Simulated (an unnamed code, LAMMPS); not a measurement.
# A vacancy of O at several sites of glassy 74SiO2-15ZnO-11Na2O (mol %) (77 atoms)

Aim: make a vacancy of O at several sites of glassy 74SiO2-15ZnO-11Na2O (mol %) (77 atoms), relax each, and compare their energies.

Program: the unnamed code. Level of theory: Kohn-Sham DFT, PBE, PAW (set soft_2), plane waves. Results are calculated unless marked as measured.

### 1. The structure

The cell holds 77 atoms: 20 Si, 4 Zn, 6 Na and 47 O. Cell: a = 10.161 Å, b = 10.161 Å, c = 10.161 Å, α = 90.0°, β = 90.0°, γ = 90.0°. 77 atoms (20 Si, 4 Zn, 6 Na, 47 O) placed at random at 2.58 g/cm³, melted at 4000 K for 10 ps at fixed volume with the Morse and Coulomb pair potential with partial charges (Pedone, Malavasi, Menziani, Cormack and Segre, J. Phys. Chem. B 110, 11780 (2006)). Quenched from 4000 K to 300 K at 50 K/ps and fixed volume, held 10 ps at zero pressure, then minimised at fixed cell.

What the set-up can't give: The quench rate of 50 K/ps is many orders above laboratory rates, so the cell is likely richer in defects and strain than a real sample. The starting topology of bonds comes from the classical model, and needn't be the one that DFT or experiment would give. Only the Γ point is sampled, in a cell whose shortest periodic width is 10 Å.

### 2. Single point at the start

The forces at the start show how far the geometry lies from a minimum of this functional.

Input file input.yaml:

```yaml
crystal:
  lattice:
    - [10.16074, 0.0, 0.0]
    - [0.0, 10.16074, 0.0]
    - [0.0, 0.0, 10.16074]
  atoms:
    - { symbol: Si, position: [0.81672, 0.2917, 0.12356] }
    - { symbol: Si, position: [0.80312, 0.99894, 0.42012] }
    - { symbol: Si, position: [0.00701, 0.20473, 0.70402] }
    - { symbol: Si, position: [0.36367, 0.54958, 0.12504] }
    - { symbol: Si, position: [0.15181, 0.69338, 0.94204] }
    - { symbol: Si, position: [0.8241, 0.73745, 0.29664] }
    - { symbol: Si, position: [0.48046, 0.4051, 0.87764] }
    - { symbol: Si, position: [0.10135, 0.71174, 0.44728] }
    - { symbol: Si, position: [0.36322, 0.79415, 0.29117] }
    - { symbol: Si, position: [0.72313, 0.21917, 0.8475] }
    - { symbol: Si, position: [0.96712, 0.89693, 0.64413] }
    - { symbol: Si, position: [0.42462, 0.50694, 0.59315] }
    - { symbol: Si, position: [0.22277, 0.2369, 0.92799] }
    - { symbol: Si, position: [0.76349, 0.732, 0.78521] }
    - { symbol: Si, position: [0.2023, 0.96014, 0.08186] }
    - { symbol: Si, position: [0.71611, 0.55956, 0.52785] }
    - { symbol: Si, position: [0.5512, 0.96589, 0.83525] }
    - { symbol: Si, position: [0.03489, 0.12087, 0.26704] }
    - { symbol: Si, position: [0.99475, 0.43326, 0.49156] }
    - { symbol: Si, position: [0.86821, 0.58525, 0.02575] }
    - { symbol: Zn, position: [0.30963, 0.30738, 0.36547] }
    - { symbol: Zn, position: [0.6187, 0.26255, 0.39152] }
    - { symbol: Zn, position: [0.12352, 0.37654, 0.2023] }
    - { symbol: Zn, position: [0.31331, 0.78639, 0.68429] }
    - { symbol: Na, position: [0.46838, 0.18326, 0.09609] }
    - { symbol: Na, position: [0.44322, 0.06351, 0.50216] }
    - { symbol: Na, position: [0.54781, 0.01696, 0.22831] }
    - { symbol: Na, position: [0.57191, 0.82682, 0.55709] }
    - { symbol: Na, position: [0.60286, 0.78958, 0.07547] }
    - { symbol: Na, position: [0.60836, 0.51342, 0.24544] }
    - { symbol: O, position: [0.08287, 0.82519, 0.56189] }
    - { symbol: O, position: [0.47028, 0.48244, 0.02137] }
    - { symbol: O, position: [0.99886, 0.42335, 0.33726] }
    - { symbol: O, position: [0.52074, 0.97947, 0.98578] }
    - { symbol: O, position: [0.43495, 0.92963, 0.73687] }
    - { symbol: O, position: [0.2291, 0.73961, 0.36048] }
    - { symbol: O, position: [0.94119, 0.20995, 0.17228] }
    - { symbol: O, position: [0.93858, 0.06889, 0.38006] }
    - { symbol: O, position: [0.58088, 0.4794, 0.52206] }
    - { symbol: O, position: [0.65501, 0.83953, 0.82122] }
    - { symbol: O, position: [0.8376, 0.90645, 0.54429] }
    - { symbol: O, position: [0.07812, 0.57056, 0.51453] }
    - { symbol: O, position: [0.37381, 0.28606, 0.89421] }
    - { symbol: O, position: [0.00103, 0.04581, 0.67594] }
    - { symbol: O, position: [0.97039, 0.73178, 0.35317] }
    - { symbol: O, position: [0.81404, 0.67193, 0.15338] }
    - { symbol: O, position: [0.85237, 0.43409, 0.05941] }
    - { symbol: O, position: [0.26014, 0.62566, 0.03897] }
    - { symbol: O, position: [0.77618, 0.63193, 0.9051] }
    - { symbol: O, position: [0.71244, 0.31916, 0.23542] }
    - { symbol: O, position: [0.40012, 0.65718, 0.57207] }
    - { symbol: O, position: [0.90261, 0.80716, 0.75786] }
    - { symbol: O, position: [0.86133, 0.23476, 0.77189] }
    - { symbol: O, position: [0.63885, 0.0955, 0.79342] }
    - { symbol: O, position: [0.02378, 0.30458, 0.58107] }
    - { symbol: O, position: [0.8414, 0.4693, 0.53144] }
    - { symbol: O, position: [0.15735, 0.20444, 0.30769] }
    - { symbol: O, position: [0.71931, 0.65577, 0.65325] }
    - { symbol: O, position: [0.16401, 0.34191, 0.02271] }
    - { symbol: O, position: [0.30613, 0.45227, 0.22886] }
    - { symbol: O, position: [0.12663, 0.22234, 0.80447] }
    - { symbol: O, position: [0.19873, 0.68668, 0.79788] }
    - { symbol: O, position: [0.46186, 0.86924, 0.37805] }
    - { symbol: O, position: [0.08447, 0.99726, 0.18275] }
    - { symbol: O, position: [0.75336, 0.20396, 0.004] }
    - { symbol: O, position: [0.23571, 0.09567, 0.00595] }
    - { symbol: O, position: [0.44592, 0.48749, 0.75131] }
    - { symbol: O, position: [0.01254, 0.63027, 0.98786] }
    - { symbol: O, position: [0.15302, 0.84907, 0.98354] }
    - { symbol: O, position: [0.69315, 0.09814, 0.44958] }
    - { symbol: O, position: [0.33919, 0.39881, 0.52994] }
    - { symbol: O, position: [0.73133, 0.65024, 0.39527] }
    - { symbol: O, position: [0.43743, 0.66946, 0.21081] }
    - { symbol: O, position: [0.62328, 0.34319, 0.85024] }
    - { symbol: O, position: [0.77266, 0.88897, 0.30182] }
    - { symbol: O, position: [0.31324, 0.89474, 0.17537] }
    - { symbol: O, position: [0.458, 0.2033, 0.31668] }
kpoints:
  mp_grid: { grid: [1, 1, 1] }
hamiltonian:
  xc: pbe
scf:
  occupations: { method: fermi_dirac, width: 0.025 }
output:
  forces: true
```

Launch:

```console
$ dft run input.yaml --threads 4 --pin off --max-ram 8192MiB --backend cpu --events-out ev --progress --plain --runs-dir out
```

Numbers of over 12 decimals in the logs are rounded to 6 here.

Log:

```text
[...]
Pseudopotentials: kind: paw
Pseudopotential: Si, paw, valence charge 4, recommended cutoff 420 eV (normal), Si.paw
Pseudopotential: Zn, paw, valence charge 12, recommended cutoff 420 eV (normal), Zn.paw
Pseudopotential: Na, paw, valence charge 9, recommended cutoff 420 eV (normal), Na.paw
Pseudopotential: O, paw, valence charge 6, recommended cutoff 420 eV (normal), O.paw
[... 5 lines on functional and potentials left out ...]
Crystal: 77 atoms, lattice volume = 1049.001 Å³
Basis set: ecut = 420 eV, 20377 PW (Γ), exchange–correlation on 144×144×144 points (8 copies of the dense FFT grid, shifted against one another)
Bands: 309, of which v1, the nominal top of the filled ones, is band 232 counted from 1 (231 counted from 0)
Symmetry: 1 space group operations
Space group: P1 (ITA 1), of the structure as read, at distance tolerance 1.0e-4 Å
k-points: 1
[... 9 lines on functional and potentials left out ...]
Initial density: superposition of atomic densities (neutral atoms: chi_scale 0, normalization atom), corrected by the library's trained network
Initial wavefunctions: pseudopotential atomic-orbital guess
[...]
SCF iter   1: F=—  HF=-61648.822869 eV  |F-HF|=—  |Δ(HF+E_count)|=         —  Δρ=1.96e-3  dr2=5.23e-2  ethr=1.77e-3  ⟨swp⟩=6.0  Hψ=1344  notcnv=0  defer=32
preconditioner: auto → Resta (q_TF=auto, 2.381 Å⁻¹)  ε∞=3.1  [insulator: Δε(μ)=3.081 eV  Ē_g=16.799 eV  σ=0.025 eV  W_gap=1.00  n_scr=250 (ndim 8)  ℏωp=24.4 eV  f_vac=0.175  D(μ)=0.00/eV (n_scr^D=0)  ε∞_Penn≈3.1]
SCF iter   2: F=—  HF=-61648.829276 eV  |F-HF|=—  |Δ(HF+E_count)|=   6.41e-3  Δρ=1.09e-3  dr2=1.57e-2  ethr=1.13e-5  ⟨swp⟩=2.0  Hψ=588  notcnv=0  defer=70
SCF iter   3: F=—  HF=-61648.830100 eV  |F-HF|=—  |Δ(HF+E_count)|=   8.24e-4  Δρ=6.21e-4  dr2=4.58e-3  ethr=3.39e-6  ⟨swp⟩=2.0  Hψ=448  notcnv=0  defer=30
automatic band count: iteration 3 solves 269 bands in place of 309: the levels show a gap, and the empty bands left out lie too high to hold charge; the band table lists the bands solved (type scf.n_extra_bands for more)
SCF iter   4: F=—  HF=-61648.829320 eV  |F-HF|=—  |Δ(HF+E_count)|=   7.80e-4  Δρ=1.79e-4  dr2=4.36e-4  ethr=9.86e-7  ⟨swp⟩=2.0  Hψ=410  notcnv=0  defer=30
SCF iter   5: F=—  HF=-61648.829339 eV  |F-HF|=—  |Δ(HF+E_count)|=   1.87e-5  Δρ=1.28e-4  dr2=1.57e-4  ethr=9.40e-8  ⟨swp⟩=2.0  Hψ=464  notcnv=0  defer=30
SCF iter   6: F=—  HF=-61648.829323 eV  |F-HF|=—  |Δ(HF+E_count)|=   1.61e-5  Δρ=4.81e-5  dr2=2.38e-5  ethr=3.37e-8  ⟨swp⟩=2.0  Hψ=401  notcnv=0  defer=30
SCF iter   7: F=—  HF=-61648.830418 eV  |F-HF|=—  |Δ(HF+E_count)|=   1.09e-3  Δρ=2.01e-5  dr2=3.97e-6  ethr=5.13e-9  ⟨swp⟩=2.0  Hψ=500  notcnv=0  defer=30
SCF iter   8: F=—  HF=-61648.830419 eV  |F-HF|=—  |Δ(HF+E_count)|=   7.89e-7  Δρ=8.21e-6  dr2=7.13e-7  ethr=8.55e-10  ⟨swp⟩=2.0  Hψ=410  notcnv=0  defer=30
SCF iter   9: F=-61648.830419 eV  HF=-61648.830419 eV  |F-HF|=1.40e-8  |Δ(HF+E_count)|=   3.44e-7  Δρ=3.17e-6  dr2=9.62e-8  ethr=2.16e-11  ⟨swp⟩=2.0  Hψ=915  notcnv=0
SCF 1 converged in 9 iterations: F = -61648.830419 eV  dr2 = 9.62e-8
[...]
SCF converged after 9 iterations
Free energy (F): -61648.830419 eV
Harris-Foulkes:  -61648.830419 eV  (|F-HF|=1.40e-8)
Internal energy: -61648.830419 eV  (E = F + TS)
E sigma→0 (E₀):  -61648.830419 eV
Fermi energy:    5.083767 eV
--- Per-component energies (eV) ---
[...]
Σ components = -61648.830419   (vs F -61648.830419, Δ=0.00e0)
--- Forces (eV/Å), atoms counted from 1 ---
  atom   1  Si    -0.14939716    -0.45564159    -0.11136659
  atom   2  Si     2.36280919    -0.88988608    -0.40959201
  atom   3  Si    -1.13717045    -0.08802072     0.66717609
  atom   4  Si    -0.81695025     0.52156680    -0.95258801
[...]
atom  77  O      0.26421619    -0.28525430     0.42541157
  max |Σ_I F_I| component: 1.09e-4 eV/Å
```

It took 7 s on 4 threads of Arm Neoverse V2, shared host; peak memory 1.3 GiB; 27 s of CPU time.

The column dr2 measures how far the density is from self-consistency, as an energy; F and HF (Harris–Foulkes) agree once it is small.

The r.m.s. force at the start is 0.80 eV/Å.

### 3. Relaxation

The atoms are relaxed in the fixed cell, aiming at the force tolerance of the input.

Input file input.yaml:

```yaml
crystal:
  lattice:
    - [10.16074, 0.0, 0.0]
    - [0.0, 10.16074, 0.0]
    - [0.0, 0.0, 10.16074]
  atoms:
    [... the 77 atom lines of step 2 ...]
kpoints:
  mp_grid: { grid: [1, 1, 1] }
hamiltonian:
  xc: pbe
scf:
  occupations: { method: fermi_dirac, width: 0.025 }
output:
  forces: true
relax:
  f_tol: 0.05
  max_steps: 120
```

Log:

```text
[...]
Crystal: 77 atoms, lattice volume = 1049.001 Å³
Basis set: ecut = 420 eV, 20377 PW (Γ), exchange–correlation on 144×144×144 points (8 copies of the dense FFT grid, shifted against one another)
Bands: 309, of which v1, the nominal top of the filled ones, is band 232 counted from 1 (231 counted from 0)
Symmetry: 1 space group operations
[...]
k-points: 1
[...]
SCF iter   1: F=—  HF=-61648.822868 eV  |F-HF|=—  |Δ(HF+E_count)|=         —  Δρ=1.96e-3  dr2=5.23e-2  ethr=1.77e-3  ⟨swp⟩=6.0  Hψ=1344  notcnv=0  defer=32
[...]
SCF iter   6: F=-61648.830406 eV  HF=-61648.830416 eV  |F-HF|=9.97e-6  |Δ(HF+E_count)|=   2.15e-5  Δρ=4.82e-5  dr2=2.38e-5  ethr=1.35e-8  ⟨swp⟩=2.0  Hψ=1010  notcnv=0
SCF 1 converged in 6 iterations: F = -61648.830406 eV  dr2 = 2.38e-5
[...]
relax step   1: F+E_penalty+E_count = -61648.83040621 eV  Δ(F+E_penalty+E_count) = +0.000e0 eV  max|allowed force component| = 2.499e0 eV/Å  Δτ_max = 0.0000 Å  (6 SCF iters, dr2 threshold 6.25e-5 eV, accepted)
[...]
relax step   2: F+E_penalty+E_count = -61650.35653389 eV  Δ(F+E_penalty+E_count) = -1.526e0 eV  max|allowed force component| = 1.477e0 eV/Å  Δτ_max = 0.1929 Å  (7 SCF iters, dr2 threshold 1.00e-4 eV, accepted)
[...]
relax step   3: F+E_penalty+E_count = -61651.78792747 eV  Δ(F+E_penalty+E_count) = -1.431e0 eV  max|allowed force component| = 4.601e-1 eV/Å  Δτ_max = 0.1964 Å  (7 SCF iters, dr2 threshold 1.00e-4 eV, accepted)
relax step   4: F+E_penalty+E_count = -61652.00379524 eV  Δ(F+E_penalty+E_count) = -2.159e-1 eV  max|allowed force component| = 2.920e-1 eV/Å  Δτ_max = 0.1701 Å  (8 SCF iters, dr2 threshold 2.05e-5 eV, accepted)
relax step   5: F+E_penalty+E_count = -61652.13221868 eV  Δ(F+E_penalty+E_count) = -1.284e-1 eV  max|allowed force component| = 2.042e-1 eV/Å  Δτ_max = 0.2000 Å  (8 SCF iters, dr2 threshold 8.27e-6 eV, accepted)
relax step   6: F+E_penalty+E_count = -61652.19381277 eV  Δ(F+E_penalty+E_count) = -6.159e-2 eV  max|allowed force component| = 2.093e-1 eV/Å  Δτ_max = 0.1960 Å  (8 SCF iters, dr2 threshold 1.68e-5 eV, accepted)
relax step   7: F+E_penalty+E_count = -61652.22000586 eV  Δ(F+E_penalty+E_count) = -2.619e-2 eV  max|allowed force component| = 1.405e-1 eV/Å  Δτ_max = 0.0722 Å  (6 SCF iters, dr2 threshold 2.14e-5 eV, accepted)
relax step   8: F+E_penalty+E_count = -61652.06375291 eV  Δ(F+E_penalty+E_count) = +1.563e-1 eV  max|allowed force component| = 1.075e0 eV/Å  Δτ_max = 0.1889 Å  (8 SCF iters, dr2 threshold 8.89e-6 eV, rejected (line search))
relax step   9: F+E_penalty+E_count = -61652.24734762 eV  Δ(F+E_penalty+E_count) = -2.734e-2 eV  max|allowed force component| = 6.257e-2 eV/Å  Δτ_max = 0.0932 Å  (11 SCF iters, accepted)
relax step  10: F+E_penalty+E_count = -61652.25227974 eV  Δ(F+E_penalty+E_count) = -4.932e-3 eV  max|allowed force component| = 8.936e-2 eV/Å  Δτ_max = 0.0534 Å  (9 SCF iters, accepted)
[...]
relax step  11: F+E_penalty+E_count = -61652.25501981 eV  Δ(F+E_penalty+E_count) = -2.740e-3 eV  max|allowed force component| = 4.782e-2 eV/Å  Δτ_max = 0.0177 Å  (8 SCF iters, accepted)
SCF converged after 8 iterations
Free energy (F): -61652.255020 eV
[...]
Internal energy: -61652.255020 eV  (E = F + TS)
E sigma→0 (E₀):  -61652.255020 eV
Fermi energy:    5.145666 eV
[...]
--- Forces (eV/Å), atoms counted from 1 ---
  atom   1  Si    -0.02136077     0.00575903    -0.00591484
  atom   2  Si    -0.00922997     0.00703507     0.01030483
  atom   3  Si    -0.00711991     0.00580396     0.00852438
  atom   4  Si     0.04782003     0.00321452    -0.00018445
  atom   5  Si     0.00544098    -0.00120634    -0.00725049
  atom   6  Si     0.00414056    -0.00092891     0.00017154
  atom   7  Si     0.01584409    -0.00593150    -0.01139339
  atom   8  Si     0.00118220    -0.00593250    -0.00352123
  atom   9  Si     0.00529562    -0.01816158    -0.01360730
  atom  10  Si    -0.01593501    -0.02204243    -0.00493532
  atom  11  Si    -0.00845424     0.01303700     0.01316386
  atom  12  Si     0.02475866     0.01206063    -0.00883239
  atom  13  Si    -0.00702342     0.01665606     0.00448099
  atom  14  Si    -0.00072824     0.00750786     0.00894374
[...]
atom  76  O     -0.00173649     0.02145249     0.01374287
  atom  77  O     -0.02271787     0.01566672     0.00842653
  max |Σ_I F_I| component: 1.91e-4 eV/Å
--- Relaxed structure (11 steps of the walk, 10 accepted, 0 SCFs on fresh bases) ---
  F+E_penalty+E_count = -61652.25501981 eV   max|allowed force component| = 4.782e-2 eV/Å
  atoms:
    - { symbol: Si, position: [0.814090, 0.303268, 0.123161] }
    - { symbol: Si, position: [0.807834, 0.991885, 0.416564] }
    - { symbol: Si, position: [0.00431694, 0.208629, 0.711891] }
    - { symbol: Si, position: [0.361327, 0.558924, 0.118126] }
[...]
- { symbol: O, position: [0.459239, 0.180886, 0.307966] }
```

Elapsed: 69 s, on 4 threads; peak memory 1.3 GiB.

The relaxation converged after 11 steps, 3.42 eV below its start, with a largest force component of 0.048 eV/Å.

(Part 1 of 4 ends here.)

[Logs are printed without paths, hosts, clocks, repeated set-up lines and the standing remarks that a program may print on its own settings, such as how far it seeks lower states.]

[Hosts, paths, dates, database ids (printed as entryN), source tags and the programs' standing remarks are cut or masked in the printed files.]
